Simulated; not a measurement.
# H_i (6-fold void) in Rb2SiF6 (Fm-3m): charge-transition levels and formation energies

Aim: at which Fermi levels does H_i (6-fold void) in Rb2SiF6 (Fm-3m) change its charge? The model is a cell of 72 host atoms with 1 H put in.

Method: place-levels on PBEsol runs: charge-transition levels and formation energies with image-charge correction and potential alignment at the atomic sites.

**1. The structure**

The cell holds 73 atoms: 16 Rb, 8 Si, 48 F and 1 H. Cell: a = 11.901 Å, b = 11.901 Å, c = 11.901 Å, α = 60.0°, β = 60.0°, γ = 60.0°. It derives from Rb2SiF6 (space group Fm-3m). Nearest the centre at fractional (0.250, 0.250, 0.250): H73 at 0.00 Å, F7 at 2.50 Å, F9 at 2.50 Å, F5 at 2.50 Å, F8 at 2.50 Å, F6 at 2.50 Å, F4 at 2.50 Å, Rb37 at 3.64 Å.

The host's dielectric constants go in as inputs: 1.95 for the electrons alone, 5.53 with the ions, computed on the host (DFPT, PBEsol).

The cell's shortest repeat is 11.9 Å.

**2. Charge states**

A transition level is the Fermi level at which two charge states cost the same, so each charge needs its own total energy, at its own relaxed structure.

Each atom starts 0.05 Å or so off its site in a random direction: a symmetric start keeps its symmetry, and would miss off-centre moves and Jahn–Teller distortions. Forces are taken at the zone centre alone. The cell holds 1 electron more than the neutral one, with a uniform background that keeps it neutral on the whole.

One state's input; the others differ in charge, spin, start and seed, and in occupations where the table says so.

qm1.relax/input.yaml

```yaml
crystal:
  lattice:
    - [0.0, 8.41537701, 8.41537701]
    - [8.41537701, 0.0, 8.41537701]
    - [8.41537701, 8.41537701, 0.0]
  atoms:
    - { symbol: Rb, position: [0.375, 0.375, 0.375] }
    - { symbol: Rb, position: [0.125, 0.125, 0.125] }
[... 1 atom line left out ...]
    - { symbol: F, position: [0.39864725, 0.10135275, 0.39864725] }
    - { symbol: F, position: [0.10135275, 0.10135275, 0.39864725] }
    - { symbol: F, position: [0.39864725, 0.39864725, 0.10135275] }
    - { symbol: F, position: [0.10135275, 0.39864725, 0.10135275] }
    - { symbol: F, position: [0.10135275, 0.39864725, 0.39864725] }
    - { symbol: F, position: [0.39864725, 0.10135275, 0.10135275] }
    - { symbol: Rb, position: [0.375, 0.375, 0.875] }
    - { symbol: Rb, position: [0.125, 0.125, 0.625] }
    - { symbol: Si, position: [0.0, 0.0, 0.5] }
[... 6 atom lines left out ...]
    - { symbol: Rb, position: [0.375, 0.875, 0.375] }
    - { symbol: Rb, position: [0.125, 0.625, 0.125] }
[... 9 atom lines left out ...]
    - { symbol: Si, position: [0.0, 0.5, 0.5] }
[... 6 atom lines left out ...]
    - { symbol: Rb, position: [0.875, 0.375, 0.375] }
    - { symbol: Rb, position: [0.625, 0.125, 0.125] }
    - { symbol: Si, position: [0.5, 0.0, 0.0] }
[... 8 atom lines left out ...]
    - { symbol: Si, position: [0.5, 0.0, 0.5] }
[... 8 atom lines left out ...]
    - { symbol: Si, position: [0.5, 0.5, 0.0] }
[... 15 atom lines left out ...]
    - { symbol: H, position: [0.25, 0.25, 0.25] }
  host:
    repeats: [2, 2, 2]
    atoms:
      - { symbol: Rb, position: [0.75, 0.75, 0.75] }
      - { symbol: Rb, position: [0.25, 0.25, 0.25] }
      # ... 7 more atoms of the perfect host
total_charge: -1
basis:
  ecutwfc: 420
  xc_grid: 2
hamiltonian:
  xc: pbesol
kpoints:
  mp_grid: { grid: [1, 1, 1] }
scf:
  occupations: { method: fixed }
  max_iter: 80
output:
  forces: true
  charged_corrections:
    epsilon: 1.95
    static_epsilon: 5.53
    defect_position: [0.25, 0.25, 0.25]
relax:
  f_tol: 0.02
  max_steps: 80
  random_displacement: { amplitude: 0.05, seed: 8095 }
checkpoint:
  write: "../qm1.relax.run"
  compress: false
  write_wavefunctions: true
  write_every: 100000
```

Run with:

```console
$ dft run input.yaml --threads 4 --pin off --max-ram 6594MiB --backend cpu --events-out ev --progress --plain --runs-dir out
```

The run of this state that the levels use, under PBEsol:

qm1.point/input.yaml

```yaml
crystal:
  checkpoint: "../qm1.relax.run"
  host: checkpoint
total_charge: -1
basis:
  ecutwfc: 420
  xc_grid: 2
hamiltonian:
  xc: pbesol
kpoints:
  mp_grid: { grid: [1, 1, 1] }
scf:
  occupations: { method: fermi_dirac, width: 0.01 }
  max_iter: 80
output:
  forces: true
  eigenvalues: true
  charged_corrections:
    epsilon: 1.95
    static_epsilon: 5.53
    defect_position: [0.25, 0.25, 0.25]
  eigenstates: { localisation: true }
  populations: true
  band_densities: [{ bands: [v1, v1] }, { bands: [c1, c1] }]
  write_density: true
  write_potential: true
  volumetric_format: npy
checkpoint:
  read: "../qm1.relax.run"
  write: "../qm1.point.run"
  compress: false
  write_wavefunctions: false
  write_every: 100000
```

Relaxations under PBEsol at the zone centre alone; times on 4 threads of Arm Neoverse V2, shared host:

```csv
charge,moment (μB),occupations,outcome,steps,largest displacement against the far atoms (Å),time
−1,0,fixed,converged,5,0.18,36 s
0,1,fixed,converged,6,0.03,77 s
+1,0,fixed,not converged,-,-,34 s
+1,0,fermi-dirac,converged,18,1.47,2.1 min
```

Single points under PBEsol at the zone centre alone; times on 4 threads of Arm Neoverse V2, shared host:

```csv
charge,moment (μB),occupations,outcome,time
−1,0,fermi-dirac,converged,7.8 s
0,1,fermi-dirac,converged,20 s
+1,0,fermi-dirac,converged,6.9 s
```

Distances (Å) from H73 to the nearest atoms after relaxation with PBEsol:

| charge | moment (μB) | 1. | 2. | 3. | 4. | 5. | 6. |
| --- | --- | --- | --- | --- | --- | --- | --- |
| −1 | 0 | F 2.64 | F 2.65 | F 2.66 | F 2.66 | F 2.67 | F 2.68 |
| 0 | 1 | F 2.51 | F 2.51 | F 2.51 | F 2.52 | F 2.52 | F 2.54 |
| +1 | 0 | F 0.99 | F 1.44 | Rb 2.87 | Rb 2.87 | F 2.93 | F 2.98 |

**3. Levels against the band edges, PBEsol**

A charged cell interacts with its images and the background, and its potential has another zero than the host's. place-levels removes the first by a point-charge model, screened by the static dielectric constant since the ions have relaxed around the charge, and the second by comparing potentials at atoms far from the defect.

The host is a run of the defect-free crystal in the same cutoffs, grids and k-points, so that basis and sampling errors cancel in part in the differences. The host is run in a cell of 9 atoms on a matching mesh. Its band edges are searched through the zone by a band path, so the gap is smaller than, or equal to, that on the mesh. Chemical potentials are energies per atom of H (H2 molecule), run with the same functional and cutoff.

levels.point.yaml

```yaml
host:
  run: host.point.run
states: [qm1.point.run, q0_M1.point.run, qp1.point.run]
geometry_from:
  qm1.point.run: qm1.relax.run
  q0_M1.point.run: q0_M1.relax.run
  qp1.point.run: qp1.relax_smeared.run
  host.point.run: host.relax.run
chemical_potentials:
  H:
    energy: -15.609288
    dataset: "<sha256 of the dataset>"
```

Run with:

```console
$ dft place-levels levels.point.yaml -- --threads 4 --pin off --max-ram 6594MiB
```

Numbers of over 12 decimals in the logs are rounded to 6 here.

Log:

```text
[... repeated set-up lines and file paths are left out, and long positions are rounded to six places ...]
(+1/0) 5.044 eV above the valence edge, 2.214 eV under the conduction edge
(0/-1) 5.666 eV above the valence edge, 1.592 eV under the conduction edge
formation energy of charge +1: -2.649 eV with the Fermi level at the valence edge
formation energy of charge 0: +2.396 eV with the Fermi level at the valence edge
formation energy of charge -1: +8.062 eV with the Fermi level at the valence edge
  edges by pbesol, gap 7.259 eV; the host is sampled to repeats of 11.90 Å
  the defect's cells are sampled to repeats of 11.90 Å, like sampling
  charge +1: -94979.8125 eV with its correction of +0.300 eV, at epsilon 5.53, aligned at sites: -0.0552 eV, mean over 22 atomic sites at or beyond 5.95 Å from the defect at [0.2500, 0.2500, 0.2500], with -0.000000 for the charge's moments and without [...]
  charge 0: +0.000 eV for its dipole among its images, +0.000 omitted
  charge -1: -94967.5738 eV with its correction of +0.181 eV, at epsilon 5.53, aligned at sites: +0.1735 eV, mean over 22 atomic sites at or beyond 5.95 Å from the defect at [0.2500, 0.2500, 0.2500], with -0.000000 for the charge's moments and without [...]
  of states[2] (qp1.point.run): how wide its charge is, is not read beside other atoms or cores, and a band state would take no correction. [...]
  of states[1] (q0_M1.point.run): its only k-point is the zone centre, where a defect's energies can be off by tenths of an eV or more: see "From the zone centre to a mesh" in the quickstart; [...]
  of states[0] (qm1.point.run): how wide its charge is, is not read beside other atoms or cores, and a band state would take no correction. [...]
```

The job ended after 0.17 s (4 threads of Arm Neoverse V2, shared host).

Under PBEsol the gap is 7.26 eV, (+1/0) 5.04, (0/−1) 5.67 eV.

Levels between the charges placed, in eV above the valence top:

```
        gap (eV)  (+1/0)  (0/−1)
PBEsol      7.26    5.04    5.67
```

Corrections by state:

```csv
charge,moment (μB),image terms and alignment (eV),band filling (eV),ε used,"over the lowest of its charge, as the program ranks them, band filling apart (eV)"
+1,0.0,0.300,-,5.53,0.000
0,1.0,0.000,-,-,0.000
−1,0.0,0.181,-,5.53,0.000
```

From the program's caveats on the states, each cut to its opening words:

- charge +1, −1: how wide its charge is, is not read beside other atoms or cores, and a band state would take no correction
- charge +1, 0 (1 μB), −1: its only k-point is the zone centre, where a defect's energies can be off by tenths of an eV or more
- charge +1, 0 (1 μB), −1: its alignment with the host at atomic sites is doubtful: the cell is too small to show whether the defect's potential has decayed: take a larger one
- charge +1: the far atoms show a dipole or second moment of the defect's charge, for which the correction takes or leaves out 0.247 eV: further moments aren't read, and [...]
- charge 0 (1 μB): flagged: stability check not made

Chemical potentials of the elements' reference phases, run alike. Formation energies (elemental references), with the Fermi level at the valence top and at the conduction bottom (gap 7.26 eV):

```csv
charge,at valence top (eV),at conduction bottom (eV),correction included (eV)
+1,-2.65,4.61,0.30
0,2.40,2.40,0.00
−1,8.06,0.80,0.18
```

| Fermi level (eV) | lowest formation energy (eV) |
| --- | --- |
| 0.00 | -2.65 |
| 0.66 | -1.99 |
| 1.32 | -1.33 |
| 1.98 | -0.67 |
| 2.64 | -0.01 |
| 3.30 | 0.65 |
| 3.96 | 1.31 |
| 4.62 | 1.97 |
| 5.28 | 2.40 |
| 5.94 | 2.12 |
| 6.60 | 1.46 |
| 7.26 | 0.80 |

**4. place-levels, LDA**

LDA on the same structure is run to see how far the result rests on the functional, though not on the errors that semilocal functionals share.

qm1.lda/input.yaml

```yaml
crystal:
  checkpoint: "../qm1.relax.run"
  host: checkpoint
total_charge: -1
basis:
  ecutwfc: 420
  xc_grid: 2
hamiltonian:
  xc: lda
kpoints:
  mp_grid: { grid: [1, 1, 1] }
scf:
  occupations: { method: fermi_dirac, width: 0.01 }
  max_iter: 80
output:
  forces: true
  eigenvalues: true
  charged_corrections:
    epsilon: 1.95
    static_epsilon: 5.53
    defect_position: [0.25, 0.25, 0.25]
checkpoint:
  write: "../qm1.lda.run"
  compress: false
  write_wavefunctions: false
  write_every: 100000
```

The job ended after 11 s (4 threads; peak memory 1.3 GiB; 42 s of CPU time).

levels.lda.yaml

```yaml
host:
  run: host.lda.run
states: [qm1.lda.run, q0_M1.lda.run, qp1.lda.run]
geometry_from:
  qm1.lda.run: qm1.relax.run
  q0_M1.lda.run: q0_M1.relax.run
  qp1.lda.run: qp1.relax_smeared.run
  host.lda.run: host.relax.run
chemical_potentials:
  H:
    energy: -15.478237
    dataset: "<sha256 of the dataset>"
```

Run with:

```console
$ dft place-levels levels.lda.yaml -- --threads 4 --pin off --max-ram 6594MiB
```

Log:

```text
(+1/0) 5.293 eV above the valence edge, 1.720 eV under the conduction edge
(0/-1) 5.542 eV above the valence edge, 1.471 eV under the conduction edge
formation energy of charge +1: -3.002 eV with the Fermi level at the valence edge
formation energy of charge 0: +2.291 eV with the Fermi level at the valence edge
formation energy of charge -1: +7.833 eV with the Fermi level at the valence edge
  edges by lda, gap 7.013 eV; the host is sampled to repeats of 11.90 Å
[... the lines on each state left out ...]
```

The job ended after 0.18 s (4 threads).

Under LDA the gap is 7.01 eV, (+1/0) 5.29, (0/−1) 5.54 eV; the stage before (PBEsol) gave a gap of 7.26 eV and levels within 0.25 eV of these.

**5. A changed set-up**

The levels are placed again with one choice changed, to see how much they rest on it.

levels.try0.yaml is levels.point.yaml with these lines changed:

```diff
+epsilon: 1.95
+static_epsilon: 1.95
```

Run with:

```console
$ dft place-levels levels.try0.yaml -- --threads 4 --pin off --max-ram 6594MiB
```

Log:

```text
(+1/0) 4.611 eV above the valence edge, 2.648 eV under the conduction edge
(0/-1) 6.100 eV above the valence edge, 1.159 eV under the conduction edge
formation energy of charge +1: -2.215 eV with the Fermi level at the valence edge
formation energy of charge 0: +2.396 eV with the Fermi level at the valence edge
formation energy of charge -1: +8.495 eV with the Fermi level at the valence edge
  edges by pbesol, gap 7.259 eV; the host is sampled to repeats of 11.90 Å
[... the lines on each state left out ...]
```

The job ended after 0.17 s (4 threads of Arm Neoverse V2, shared host).

The change: the electronic dielectric constant for relaxed ions.

Levels in eV above the valence top; the changed ones are not the defect's:

|  | gap (eV) | (+1/0) | (0/−1) |
| --- | --- | --- | --- |
| changed | 7.26 | 4.61 | 6.10 |
| as set up | 7.26 | 5.04 | 5.67 |

The largest shift is 0.43 eV.

**6. Side by side**

Levels between neighbouring charges, in eV above each run's own valence top:

```
                                             gap (eV)  (+1/0)  (0/−1)  CPU time a state at this stage (restarts are quicker than cold starts)
                  PBEsol, zone centre alone      7.26    5.04    5.67                                                                    43 s
LDA on PBEsol structures, zone centre alone      7.01    5.29    5.54                                                                    61 s
```

**7. Results**

- gap of the host: 7.26 eV (PBEsol)
- level (plus 1/0): 5.04 eV above the valence top
- level (0/minus 1): 5.67 eV above the valence top
- lowest of the charges placed, just above the valence top (0.02 eV): +1
- lowest of the charges placed, just below the conduction bottom (0.02 eV): −1
- lowest formation energy at mid-gap of the charges run, elemental references: 0.98 eV

Of the charges placed (−1, 0 and +1), the lowest changes at 5.04 eV (+1/0) and 5.67 eV (0/−1) above the valence top, in a gap of 7.26 eV. Charges above +1 and below −1 were not placed, so these runs say nothing of levels that involve them. States placed: +1 at 0 μB; 0 at 1 μB; −1 at 0 μB. Other spin states or structures, where not listed, weren't placed. At charge +1 the atom put in ends up to 1.5 Å from its starting place, so the name tells the start alone and the levels can join different sites. H is taken at its element; compounds, which aren't counted here, bound the chemical potentials and would shift these formation energies. The program doubts the alignment of potentials for at least one state, a sign that the cell is small. What this leaves open: sampling at the zone centre alone can move energies of charged and open-shell states by tenths of an eV or more in cells of this size; PBEsol makes the gap too small and tends to spread out bound carriers; where a gas molecule sets a chemical potential or the host's formation energy, its binding is uncorrected.

[Logs are printed without paths, hosts, clocks, repeated set-up lines and the standing remarks that a program may print on its own settings, such as how far it seeks lower states.]

[Hosts, paths, dates, database ids (printed as entryN), source tags and the programs' standing remarks are cut or masked in the printed files.]

[Where a table of states has a column of steps, it counts the stored structures, which are thinned; the runs took as many ionic steps or more.]

[A defect's name tells the site on which it was built; relaxed atoms can leave that site.]

[For some hosts the program warned that the k-mesh of the response run may be too coarse for force constants and the static dielectric constant; such warnings are not shown here.]
